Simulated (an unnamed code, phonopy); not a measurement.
# Grüneisen parameters and expansion of TePb (Fm-3m), part 2 of 2

Which modes of TePb drive its thermal expansion?

unnamed code; DFT LDA, scalar-relativistic, plane waves, PAW.

So far. Step 13 (A cell at another volume, V/V0 0.97): The run ends at a pressure of 1.59 GPa. Step 14 (Phonons, V/V0 0.97): No mode is imaginary beyond numerical noise at the solved wavevectors. The highest zone-centre mode (no LO–TO term) moved by +24.4 % for a volume change of -3.0 %.

In doubt: the program warns that the response may not be converged on this k-mesh (step 16), which bears on the force constants and all frequencies.

### Step 15. A cell at another volume, V/V0 1.05

The cell differs from the one that the last finished run ended in (a 4.466 → 4.585 Å, b 4.466 → 4.585 Å, c 4.466 → 4.585 Å).

Input file input.yaml:

```yaml
crystal:
  lattice:
    - [0.0, 3.2421951184, 3.2421951184]
    - [3.2421951184, 0.0, 3.2421951184]
    - [3.2421951184, 3.2421951184, 0.0]
  atoms:
    - { symbol: Te, position: [0.5, 0.5, 0.5] }
    - { symbol: Pb, position: [0.0, 0.0, 0.0] }
kpoints:
  mp_grid: { grid: [12, 12, 12] }
hamiltonian:
  xc: lda
scf:
  occupations: { method: fixed }
  lower_state_search: "off"
output:
  forces: true
  stress: true
  eigenvalues: true
```

Launch:

```bash
$ dft run input.yaml --threads 4 --pin off --max-ram 16384MiB --backend cpu --events-out ev --progress --plain --runs-dir out
```

The job ended after 1.6 s (4 threads of Arm Neoverse V1, shared host; peak memory 0.4 GiB).

The run ends at a pressure of -2.13 GPa.

### Step 16. Phonons, V/V0 1.05

input.yaml, the sections that differ from step 15:

```yaml
output:
  eigenvalues: true
phonons:
  method: dfpt
  dielectric: true
  rigid_motions: translations
  qmesh: [4, 4, 4]
  temperatures: { t_max: 1000, t_step: 50 }
  qpath:
    path:
      - [[0.0, 0.0, 0.0], [0.5, 0.0, 0.5], [0.625, 0.25, 0.625]]
      - [[0.375, 0.375, 0.75], [0.0, 0.0, 0.0], [0.5, 0.5, 0.5], [0.5, 0.25, 0.75], [0.5, 0.0, 0.5]]
    npoints: 10
# crystal, kpoints, hamiltonian, scf: as in step 15
```

The job ended after 9.3 min (4 threads; peak memory 4.8 GiB).

LO-TO term included. Phonon branches along the path, in cm⁻¹:

| point | branch 1 | branch 2 | branch 3 | branch 4 | branch 5 | branch 6 |
| --- | --- | --- | --- | --- | --- | --- |
| Γ | 0 | 0 | 0 | 21 | 21 | 106 |
| halfway | 23 | 23 | 54 | 54 | 66 | 95 |
| X | 24 | 24 | 33 | 61 | 61 | 70 |
| halfway | 28 | 35 | 35 | 67 | 70 | 74 |
| U | 36 | 38 | 52 | 68 | 78 | 93 |
| jump to K | 36 | 38 | 52 | 68 | 78 | 93 |
| halfway | 28 | 45 | 64 | 65 | 88 | 107 |
| Γ | 0 | 0 | 0 | 21 | 21 | 106 |
| halfway | 36 | 36 | 54 | 82 | 82 | 111 |
| L | 53 | 53 | 87 | 92 | 92 | 102 |
| halfway | 42 | 46 | 69 | 83 | 87 | 98 |
| W | 33 | 33 | 62 | 68 | 68 | 92 |
| halfway | 30 | 35 | 42 | 67 | 70 | 83 |
| X | 24 | 24 | 33 | 61 | 61 | 70 |

No mode is imaginary beyond numerical noise at the solved wavevectors. The highest zone-centre mode (no LO–TO term) moved by -55.0 % for a volume change of +5.0 %.

### Step 17. Mode Grüneisen parameters

This step: DFT LDA, scalar-relativistic, plane waves, PAW (phonopy 4.10.0).

Numbers from this step:

```
share of modes with a negative Grüneisen parameter : 0.048
```

Mean Grüneisen, by row:

| T (K) | heat-capacity-weighted mean | root mean square |
| --- | --- | --- |
| 50 | 1.818 | 2.141 |
| 100 | 1.899 | 2.193 |
| 200 | 1.919 | 2.204 |
| 300 | 1.922 | 2.206 |
| 500 | 1.924 | 2.206 |
| 800 | 1.925 | 2.207 |

Mean mode Grueneisen parameter against wavenumber:

| wavenumber (cm⁻¹) | mean mode Grueneisen parameter |
| --- | --- |
| 2.0 | - |
| 6.0 | - |
| 10.0 | - |
| 14.0 | 1.21 |
| 18.0 | 0.123 |
| 22.0 | 0.685 |
| 26.0 | 0.656 |
| 30.0 | 0.275 |
| 34.0 | 0.393 |
| 38.0 | 0.735 |
| 42.0 | 1.35 |
| 46.0 | 1.73 |
| 50.1 | 1.79 |
| 54.1 | 2.3 |
| 58.1 | 1.96 |
| 62.1 | 1.74 |
| 66.1 | 1.97 |
| 70.1 | 2.2 |
| 74.1 | 2.61 |
| 78.1 | 2.84 |
| 82.1 | 3.31 |
| 86.1 | 3.06 |
| 90.1 | 2.85 |
| 94.1 | 2.45 |
| 98.1 | 2.07 |
| 102.1 | 1.86 |
| 106.1 | 1.66 |
| 110.1 | 1.52 |
| 114.1 | 1.41 |
| 118.1 | 1.41 |

Volume series, by row:

| V/V0 | V (Å³/atom) | pressure (GPa) | E - E0 (meV/atom) | gap (eV) | zero-point energy (meV/atom) | lowest on the path (cm⁻¹) | highest at Gamma without the LO-TO term (cm⁻¹) |
| --- | --- | --- | --- | --- | --- | --- | --- |
| 0.97 | 31.48 | 1.59 | 4.702 | 0.498 | 14.18 | 0 | 58.05 |
| 0.985 | 31.97 | 0.762 | 1.145 | 0.535 | 13.75 | 0 | 52.51 |
| 1 | 32.46 | 0 | 0 | 0.57 | 13.33 | 0 | 46.65 |
| 1.015 | 32.95 | -0.701 | 1.08 | 0.602 | 12.91 | 0 | 40.3 |
| 1.03 | 33.43 | -1.347 | 4.203 | 0.633 | 12.49 | 0 | 33.16 |
| 1.05 | 34.08 | -2.128 | 11.27 | 0.671 | 11.93 | 0 | 21 |

Table of optical frequency at Gamma without the LO-TO term, mode 4 by V/V0:

| V/V0 | optical frequency at Gamma without the LO-TO term, mode 4 (cm⁻¹) |
| --- | --- |
| 0.9700 | 58.0 |
| 0.9850 | 52.5 |
| 1.0000 | 46.6 |
| 1.0150 | 40.3 |
| 1.0300 | 33.2 |
| 1.0500 | 21 |

Grüneisen at points, by row:

| point | branch | frequency (cm⁻¹) | mode Grüneisen parameter |
| --- | --- | --- | --- |
| Γ | 4 | 46.6 | 8.68 |
| Γ | 6 | 113.7 | 1.44 |
| X | 1 | 25.1 | -0.17 |
| X | 3 | 34.4 | -0.25 |
| X | 4 | 76.8 | 4.18 |
| X | 6 | 84.6 | 3.67 |
| U | 1 | 40.2 | 1.85 |
| U | 3 | 55 | 0.93 |
| U | 4 | 82.6 | 3.72 |
| U | 5 | 89.9 | 2.69 |
| U | 6 | 103.8 | 2.18 |
| K | 1 | 40.2 | 1.85 |
| K | 3 | 55 | 0.93 |
| K | 4 | 82.6 | 3.72 |
| K | 5 | 89.9 | 2.69 |
| K | 6 | 103.8 | 2.18 |
| L | 1 | 59.4 | 2.34 |
| L | 3 | 93 | 1.33 |
| L | 4 | 100.4 | 1.77 |
| L | 6 | 109.3 | 1.47 |
| W | 1 | 33.9 | -0.37 |
| W | 3 | 68.1 | 1.95 |
| W | 4 | 82.6 | 3.81 |
| W | 6 | 100.2 | 1.68 |

### Step 18. Free-energy fit

Numbers from this step:

* volume expansion coefficient at 300 K: 61.75 1e-6/K
* isothermal bulk modulus at 300 K: 41.88 GPa
* C_P at 300 K: 25.66 J/mol-atom/K
* Grüneisen parameter at 300 K: 2.083

The energy (each curve on its own zero) by volume; values in meV/atom:

| volume (Å³/atom) | static | F at 0 K | F at 300 K | F at 900 K |
| --- | --- | --- | --- | --- |
| 31.48 | 4.7 | 5.78 | 10.5 | 21.9 |
| 31.97 | 1.14 | 1.8 | 4.84 | 12.1 |
| 32.46 | 0 | 0.23 | 1.48 | 4.41 |
| 32.95 | 1.08 | 0.89 | 0.24 | -1.41 |
| 33.43 | 4.2 | 3.6 | 0.9 | -5.59 |
| 34.08 | 11.3 | 10.1 | 4.43 | -9.07 |

Phonopy-qha, vinet fit of F(V) at each temperature; no electronic free energy. Qha vinet, by row:

| T (K) | fitted volume (Å³/atom) | alpha_V (1e-6/K) | B_T (GPa) | C_P (J/mol-atom/K) | Grueneisen |
| --- | --- | --- | --- | --- | --- |
| 75 | 32.61 | 43.06 | 47.15 | 21.37 | 1.887 |
| 100 | 32.65 | 47.94 | 46.62 | 23.02 | 1.938 |
| 125 | 32.69 | 50.81 | 46.08 | 23.86 | 1.965 |
| 150 | 32.73 | 52.86 | 45.53 | 24.37 | 1.985 |
| 175 | 32.77 | 54.53 | 44.96 | 24.71 | 2.002 |
| 200 | 32.82 | 56.03 | 44.37 | 24.96 | 2.018 |
| 225 | 32.87 | 57.46 | 43.77 | 25.17 | 2.034 |
| 250 | 32.91 | 58.87 | 43.16 | 25.35 | 2.05 |
| 275 | 32.96 | 60.29 | 42.53 | 25.51 | 2.066 |
| 300 | 33.01 | 61.75 | 41.88 | 25.66 | 2.083 |
| 325 | 33.06 | 63.27 | 41.22 | 25.81 | 2.1 |
| 350 | 33.12 | 64.85 | 40.55 | 25.96 | 2.118 |
| 375 | 33.17 | 66.52 | 39.85 | 26.12 | 2.137 |
| 400 | 33.23 | 68.29 | 39.14 | 26.28 | 2.157 |
| 425 | 33.28 | 70.17 | 38.41 | 26.44 | 2.177 |
| 450 | 33.34 | 72.16 | 37.67 | 26.62 | 2.198 |
| 475 | 33.41 | 74.3 | 36.91 | 26.8 | 2.22 |
| 500 | 33.47 | 76.58 | 36.12 | 27 | 2.244 |
| 525 | 33.53 | 79.04 | 35.32 | 27.21 | 2.268 |
| 550 | 33.6 | 81.69 | 34.5 | 27.44 | 2.293 |
| 575 | 33.67 | 84.54 | 33.66 | 27.69 | 2.32 |

Volume expansion coefficient, phonopy-qha, Vinet against temperature:

| temperature (K) | volume expansion coefficient, phonopy-qha, Vinet (1e-6/K) |
| --- | --- |
| 75 | 43.1 |
| 100 | 47.9 |
| 125 | 50.8 |
| 150 | 52.9 |
| 175 | 54.5 |
| 200 | 56.0 |
| 225 | 57.5 |
| 250 | 58.9 |
| 275 | 60.3 |
| 300 | 61.8 |
| 325 | 63.3 |
| 350 | 64.8 |
| 375 | 66.5 |
| 400 | 68.3 |
| 425 | 70.2 |
| 450 | 72.2 |
| 475 | 74.3 |
| 500 | 76.6 |
| 525 | 79.0 |
| 550 | 81.7 |
| 575 | 84.5 |

The fit gives a volume expansion of 61.8 × 10⁻⁶/K at 300 K.

### Step 19. What came out

```
volume expansion coefficient at 300 K  : 61.75 1e-6/K
isothermal bulk modulus at 300 K       : 41.88 GPa
C_P at 300 K                           : 25.66 J/mol-atom/K
Grüneisen parameter at 300 K           : 2.083
mean mode Grüneisen parameter at 300 K : 1.92
```

Near room temperature TePb expands by 61.8 × 10⁻⁶/K in volume by LDA, with C_P = 25.7 J/(mol K) per mole of atoms and B_T = 41.9 GPa. The table stops at 575 K because beyond it the fitted volume comes within 1 % of the largest computed cell, where the fit loses its support. C_P at room temperature is 103 % of the classical 3R an atom. The heat-capacity-weighted Grüneisen parameter goes from 1.82 at 50 K to 1.93 at 800 K; 5 % of the modes stiffen on expansion. Weighting γ by the density of states and each mode's heat capacity at 300 K, modes below 40 cm⁻¹ give about 5 % of the sum of γC that drives the expansion, those up to 80 cm⁻¹ 38 % and the rest 57 %. Among the labelled points γ is largest for branch 4 at Γ (46.6 cm⁻¹, 8.7) and most negative for branch 1 at W (33.9 cm⁻¹, -0.37). The log warns that the k-mesh is coarse for the response calculation and asks for a check on a denser one. The PAW files were made for PBE and are used here under another functional, for which the program regenerates the frozen cores.

[Logs are printed without paths, hosts, clocks, repeated set-up lines and the standing remarks that a program may print on its own settings, such as how far it seeks lower states.]

[Hosts, paths, dates, database ids (printed as entryN), source tags and the programs' standing remarks are cut or masked in the printed files.]

[A step with changed settings may run another functional than the one named; its input shows which.]

[Pressures of single members of a volume series are the stress at the run's cutoff; with an incomplete basis they can lie off −dE/dV of the same runs, and they are not shown converged.]
